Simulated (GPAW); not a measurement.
**AgI (Iodargyrite): second-harmonic generation and kin**

How strongly does AgI (Iodargyrite) double the frequency of light? The cell comes from an older database entry, whose edges can differ from later determinations, mostly by under a per cent.

Method: DFT, PBE, plane-wave PAW (GPAW data sets), scalar-relativistic, independent-particle second-harmonic generation, in GPAW 26.7.0.

The database entry behind the starting cell is an old determination (1935), so it need not match the best structure at ambient conditions.

## (1) Set-up

The structure is hexagonal, space group P6_3mc (No. 186). The conventional cell has a = 4.590 Å, b = 4.590 Å, c = 7.520 Å, α = 90.00°, β = 90.00°, γ = 120.00°. I has 4 Ag at 2.78 to 2.82 Å nearest. Ag has 4 I at 2.78 to 2.82 Å nearest. Farther neighbours and most contacts between anions are not listed.

Coordinates:

```cif
data_structure
_symmetry_space_group_name_H-M 'P6_3mc'
_symmetry_Int_Tables_number 186
_cell_length_a 4.5900
_cell_length_b 4.5900
_cell_length_c 7.5200
_cell_angle_alpha 90.000
_cell_angle_beta 90.000
_cell_angle_gamma 120.000
_cell_volume 137.21
loop_
_atom_site_label
_atom_site_type_symbol
_atom_site_symmetry_multiplicity
_atom_site_Wyckoff_symbol
_atom_site_fract_x
_atom_site_fract_y
_atom_site_fract_z
_atom_site_occupancy
I1 I 2 b 0.33333 0.66667 0.50000 1
Ag1 Ag 2 b 0.33333 0.66667 0.13000 1
```

## (2) Ground state

First the ground state: is it a metal or has it a gap?

This step: DFT, PBE, plane-wave PAW (GPAW data sets), scalar-relativistic, ground state (GPAW 26.7.0).

The input, gs.py:

```python
from ase import Atoms
from ase.dft.bandgap import bandgap
from gpaw import GPAW, PW, FermiDirac

atoms = Atoms(['I', 'I', 'Ag', 'Ag'],
              cell=[[4.590000000017, 0.000000000000, 0.000000000000],
                    [-2.295000000008, 3.975056603385, 0.000000000000],
                    [0.000000000000, 0.000000000000, 7.520000000000]],
              scaled_positions=[[0.333333333333, 0.666666666667, 0.500000000000],
                                [0.666666666667, 0.333333333333, 0.000000000000],
                                [0.333333333333, 0.666666666667, 0.130000000000],
                                [0.666666666667, 0.333333333333, 0.630000000000]],
              pbc=[True, True, True])
atoms.calc = GPAW(mode=PW(500), xc='PBE', kpts={'size': (6, 6, 3), 'gamma': True},
                  occupations=FermiDirac(0.05), maxiter=150, txt='gs.txt')
print('energy (eV)', atoms.get_potential_energy())
print('Fermi level (eV)', atoms.calc.get_fermi_level())
print('valence electrons', atoms.calc.get_number_of_electrons())
print('gap (eV)', bandgap(atoms.calc, output=None)[0])
print('direct gap (eV)', bandgap(atoms.calc, direct=True, output=None)[0])
atoms.calc.write('gs.gpw')
```

On the command line:

```sh
$ OMP_NUM_THREADS=1 python gs.py
```

Numbers of over 12 decimals in the logs are rounded to 6 here.

Log:

```text
__  _  _
 | _ |_)|_||  |
 |__||  | ||/\| - 26.7.0

Versions:
  Python: 3.12.14
  ASE:    3.29.0
  Numpy:  2.5.5
  Scipy:  1.18.1
  Libxc:  7.0.0

Input parameters:
  mode=PW(ecut=500.0),
  kpts=MonkhorstPack(size=(6, 6, 3), gamma=True),
  maxiter=150,
  occupations=Occupations(name='fermi-dirac', width=0.05, fixmagmom=False),
  xc=XC(name='PBE')

Diagonalizing LCAO Hamiltonian
Converting LCAO to pw mode

            Ag
[...]
|         16 |         0.022 |     2.000 |
|         17 |         0.022 |     2.000 |
[...]
|         30 |         9.726 |     0.000 |
|         31 |        10.374 |     0.000 |

Gap: 1.374 eV
Transition (v -> c):
  (s=0, k=0, n=23, [0.00, 0.00, 0.00]) -> (s=0, k=0, n=24, [0.00, 0.00, 0.00])
No difference between direct/indirect transitions

--- standard output ---
energy (eV) -9.712123
Fermi level (eV) 3.729205
valence electrons 48.0
gap (eV) 1.373721
direct gap (eV) 1.373721
[key lines of the parts left out:]
Converged in 8 steps
Free energy:      -9.712123
dipole moment: (0.000021, 0.000036, -39.886047)  # |e|*Ang
```

It took 29 s on 1 thread of Arm Neoverse V1, shared host; peak memory 0.2 GiB.

Read-outs, printed or worked out from the files:

```
energy                 : -9.712 eV
Fermi energy           : 3.729 eV
gap on the k-mesh      : 1.374 eV
direct gap on the mesh : 1.374 eV
electrons              : 48
```

There is a gap, 1.37 eV on this mesh (points off the mesh can give less).

## (3) Momentum matrix elements

Second-order sums need momentum matrix elements between all pairs of bands on a mesh that isn't folded by the point group.

This step: DFT, PBE, plane-wave PAW (GPAW data sets), scalar-relativistic, bands at fixed density, momentum matrix elements (GPAW 26.7.0).

The input, nlo.py:

```python
from ase.dft.bandgap import bandgap
from gpaw import GPAW, FermiDirac
from gpaw.nlopt.matrixel import make_nlodata

calc = GPAW('gs.gpw').fixed_density(kpts={'size': (8, 8, 4), 'gamma': False}, nbands=50, convergence={'bands': 44},
                                    occupations=FermiDirac(0.001), symmetry={'point_group': False, 'time_reversal': True}, txt='nlo.txt')
print('gap (eV)', bandgap(calc, output=None)[0])
print('direct gap (eV)', bandgap(calc, direct=True, output=None)[0])
print('top band over the Fermi level (eV)', min(calc.get_eigenvalues(kpt=k)[43] for k in range(len(calc.get_ibz_k_points()))) - calc.get_fermi_level())
calc.write('nlo.gpw', mode='all')
make_nlodata('nlo.gpw', ni=12, nf=44).write('mml.npz')
```

On the command line:

```sh
$ OMP_NUM_THREADS=1 python nlo.py
```

Log:

```text
Diagonalizing LCAO Hamiltonian
Converting LCAO to pw mode
convergence criteria:
- Maximum integral of absolute [eigenst]ate change: 4e-08 eV^2 / valence electron
maximum number of iterations: 150

SCF iterations
|iter     |      energy | eigst |  dens |
|iter:   1||             | +2.81 |       |
|iter:   2||             | +1.42 |       |
|iter:   3||             | +0.46 |       |
[...]
|iter:  10||             | -6.52 |       |
|iter:  11||             | -7.33 |       |
|iter:  12||             | -7.75c|       |
SCF steps: 12
  __  _  _
 | _ |_)|_||  |
[...]
Versions:
  Python: 3.12.14
  ASE:    3.29.0
  Numpy:  2.5.5
  Scipy:  1.18.1
  Libxc:  7.0.0

Input parameters:
  mode=PW(ecut=500.0),
  convergence={'bands': 44},
  gpts=array([24, 24, 40]),
  kpts=MonkhorstPack(size=(8, 8, 4), gamma=False),
  maxiter=150,
  nbands=50,
  occupations=Occupations(name='fermi-dirac', width=0.001, fixmagmom=False),
  parallel={},
  symmetry=Symmetry(point_group=False),
  xc=XC(name='PBE')

--- standard output ---
gap (eV) 1.805896
direct gap (eV) 1.805896
top band over the Fermi level (eV) 12.510556
At least 0.01 GB of memory is required on master.
Calculating momentum matrix elements for spin channel 0.
20.838165s |----------------------------------------| Time: 10.391s
```

Run time: 7.6 min. Hardware: 1 thread; peak memory 0.66 GiB.

Read-outs, printed or worked out from the files:

```
direct gap on the mesh : 1.806 eV
```

## (4) Second-harmonic generation

χ(2) couples two photons to one and vanishes in a crystal with a centre of inversion.

This step: DFT, PBE, plane-wave PAW (GPAW data sets), scalar-relativistic, independent-particle second-harmonic generation (GPAW 26.7.0).

The input, shg.py:

```python
import numpy as np
from gpaw.mpi import world
from gpaw.nlopt.basic import NLOData
from gpaw.nlopt.shg import get_shg

nlodata = NLOData.load('mml.npz', comm=world)
w = np.linspace(0.05, 6, 121)
for pol in ['xxz', 'zxx', 'zzz']:
    x = get_shg(nlodata, freqs=w, eta=0.05, pol=pol, eshift=0, gauge='lg', out_name=f'shg_{pol}.npy')
    np.savetxt(f'shg_{pol}.txt', np.c_[w, x[1].real * 1e12, x[1].imag * 1e12], fmt='%.5g', header='eV, Re and Im chi(2) in pm/V')
```

On the command line:

```sh
$ OMP_NUM_THREADS=1 python shg.py
```

Log:

```text

--- standard output ---
Calculating SHG spectrum (in 1 cores).
Calculation in the lg gauge for element xxz.
At least 36.00 MB of memory is required.
48.579742s |----------------------------------------| Time: 24.242s

Calculating SHG spectrum (in 1 cores).
Calculation in the lg gauge for element zxx.
At least 36.00 MB of memory is required.
48.819702s |----------------------------------------| Time: 24.461s

Calculating SHG spectrum (in 1 cores).
Calculation in the lg gauge for element zzz.
At least 36.00 MB of memory is required.
48.595703125s |----------------------------------------| Time: 24.311s
```

It took 74 s on 1 thread; peak memory 0.1 GiB.

Read-outs, printed or worked out from the files:

* largest chi(2) component at low energy: 72.79 pm/V
* largest chi(2) at a resonance: 830.9 pm/V

The |χ(2)(−2ω;ω,ω)| by pump photon energy:

| pump photon energy (eV) | xxz (pm/V) | zxx (pm/V) | zzz (pm/V) |
| --- | --- | --- | --- |
| 0.2 | 36.9 | 37.0 | 74.6 |
| 0.4 | 40.9 | 40.1 | 81.4 |
| 0.6 | 50.6 | 46.7 | 96.9 |
| 0.8 | 82.9 | 61.0 | 142 |
| 1.0 | 72.2 | 146 | 149 |
| 1.2 | 40.7 | 64.9 | 83.1 |
| 1.4 | 60.1 | 72.5 | 104 |
| 1.6 | 53.4 | 66.0 | 80.0 |
| 1.8 | 68.9 | 67.6 | 128 |
| 2.0 | 72.0 | 59.1 | 287 |
| 2.2 | 45.4 | 128 | 300 |
| 2.4 | 65.4 | 92.9 | 251 |
| 2.6 | 95.5 | 72.9 | 257 |
| 2.8 | 39.4 | 137 | 357 |
| 3.0 | 159 | 186 | 313 |
| 3.2 | 36.3 | 59.6 | 216 |
| 3.4 | 109 | 170 | 261 |
| 3.6 | 122 | 55.7 | 329 |
| 3.8 | 135 | 125 | 123 |
| 4.0 | 277 | 7.96 | 297 |
| 4.2 | 154 | 39.4 | 598 |
| 4.4 | 23.0 | 32.8 | 476 |
| 4.6 | 47.0 | 55.5 | 82.0 |
| 4.8 | 34.1 | 31.9 | 40.5 |
| 5.0 | 44.2 | 34.7 | 80.4 |
| 5.2 | 24.0 | 19.0 | 51.7 |
| 5.4 | 49.8 | 94.8 | 28.4 |
| 5.6 | 31.6 | 50.6 | 43.2 |
| 5.8 | 26.6 | 26.8 | 45.2 |
| 6.0 | 4.34 | 30.4 | 28.7 |

## (5) Shift current

The shift current is the intrinsic part of the bulk photovoltaic effect.

This step: DFT, PBE, plane-wave PAW (GPAW data sets), scalar-relativistic, independent-particle shift current (GPAW 26.7.0).

The input, shift.py:

```python
import numpy as np
from gpaw.mpi import world
from gpaw.nlopt.basic import NLOData
from gpaw.nlopt.shift import get_shift

nlodata = NLOData.load('mml.npz', comm=world)
w = np.linspace(0.0, 8, 121)
for pol in ['xxz', 'zxx', 'zzz']:
    x = get_shift(nlodata, freqs=w, eta=0.2, pol=pol, eshift=0, Etol=0.01, out_name=f'shift_{pol}.npy')
    np.savetxt(f'shift_{pol}.txt', np.c_[w, x[1].real * 1e6], fmt='%.5g', header='eV, sigma in uA/V^2')
```

On the command line:

```sh
$ OMP_NUM_THREADS=1 python shift.py
```

Log:

```text

--- standard output ---
Calculating shift current (in 1 cores).
Calculation for element xxz.
At least 36.00 MB of memory is required.
1.075806s |----------------------------------------| Time: 0.493s

Calculating shift current (in 1 cores).
Calculation for element zxx.
At least 36.00 MB of memory is required.
1.000519s |----------------------------------------| Time: 0.496s

Calculating shift current (in 1 cores).
Calculation for element zzz.
At least 36.00 MB of memory is required.
0.941010s |----------------------------------------| Time: 0.462s
```

Wall time 2.3 s (1 thread); peak memory 0.1 GiB.

Numbers from this step:

* largest shift conductivity in size: 36.37 uA/V²

Shift-current conductivity against photon energy; values in uA/V²:

| photon energy (eV) | xxz | zxx | zzz |
| --- | --- | --- | --- |
| 0.0 | 0 | 0 | 0 |
| 0.2 | 0.00644 | 0.0279 | -0.0739 |
| 0.4 | 0.0136 | 0.0578 | -0.152 |
| 0.6 | 0.0226 | 0.0923 | -0.239 |
| 0.8 | 0.0351 | 0.135 | -0.343 |
| 1.0 | 0.0544 | 0.194 | -0.477 |
| 1.2 | 0.0881 | 0.287 | -0.670 |
| 1.4 | 0.157 | 0.461 | -0.997 |
| 1.6 | 0.332 | 0.884 | -1.70 |
| 1.8 | 0.722 | 1.80 | -3.33 |
| 2.0 | 1.04 | 2.02 | -4.44 |
| 2.2 | 1.19 | 1.87 | -4.98 |
| 2.4 | 1.02 | 1.75 | -4.28 |
| 2.6 | 1.54 | 2.41 | -5.76 |
| 2.8 | 1.39 | 2.80 | -5.57 |
| 3.0 | 0.945 | 3.38 | -5.59 |
| 3.2 | -0.167 | 3.32 | -6.79 |
| 3.4 | -2.57 | 3.91 | -9.73 |
| 3.6 | -4.01 | 4.74 | -13.6 |
| 3.8 | -4.34 | 4.90 | -14.5 |
| 4.0 | -8.49 | 5.56 | -22.5 |
| 4.2 | -10.6 | 7.61 | -33.7 |
| 4.4 | -5.64 | 6.50 | -31.9 |
| 4.6 | -1.75 | 5.08 | -28.8 |
| 4.8 | -0.488 | 4.73 | -26.6 |
| 5.0 | 2.43 | 6.21 | -27.6 |
| 5.2 | 4.32 | 4.01 | -33.9 |
| 5.4 | 7.93 | 2.02 | -35.1 |
| 5.6 | 13.0 | 0.959 | -27.9 |
| 5.8 | 13.6 | 4.63 | -24.7 |
| 6.0 | 12.6 | 12.1 | -25.8 |
| 6.2 | 9.48 | 12.8 | -24.3 |
| 6.4 | 6.01 | 12.1 | -25.8 |
| 6.6 | 2.39 | 12.9 | -23.4 |
| 6.8 | -0.00888 | 10.3 | -16.7 |
| 7.0 | -4.38 | 7.53 | -13.1 |
| 7.2 | 0.372 | 8.35 | -6.26 |
| 7.4 | 3.17 | 6.84 | -3.08 |
| 7.6 | 2.63 | 4.35 | -5.63 |
| 7.8 | 1.00 | 4.65 | -8.99 |
| 8.0 | -0.628 | 2.81 | -9.02 |

## (6) What came out

| Property | Result |
| --- | --- |
| largest chi(2) component at low energy (second-harmonic generation, zzz) | 72.8 pm/V |
| largest shift conductivity in size (shift current) | 36.4 uA/V² |

In words: The largest component at low energy is 72.8 pm/V; the highest resonance of the components run reaches 831 pm/V on the program's fine grid, a height that hangs on mesh and broadening. Heights and fine structure depend on the k-mesh and the broadening typed. These are independent-particle sums without local fields or excitons, and a gap that is too small makes χ(2) too large. Spin-orbit coupling is left out although heavy atoms are present. Second-order sums converge slowly in k, and this mesh is coarse, so single components can be off by a large factor.

[Machine, clock and banner lines and Python warnings are left out of the logs.]

[Logs are printed without paths, hosts, clocks, repeated set-up lines and the standing remarks that a program may print on its own settings, such as how far it seeks lower states.]

[Hosts, paths, dates, database ids (printed as entryN), source tags and the programs' standing remarks are cut or masked in the printed files.]
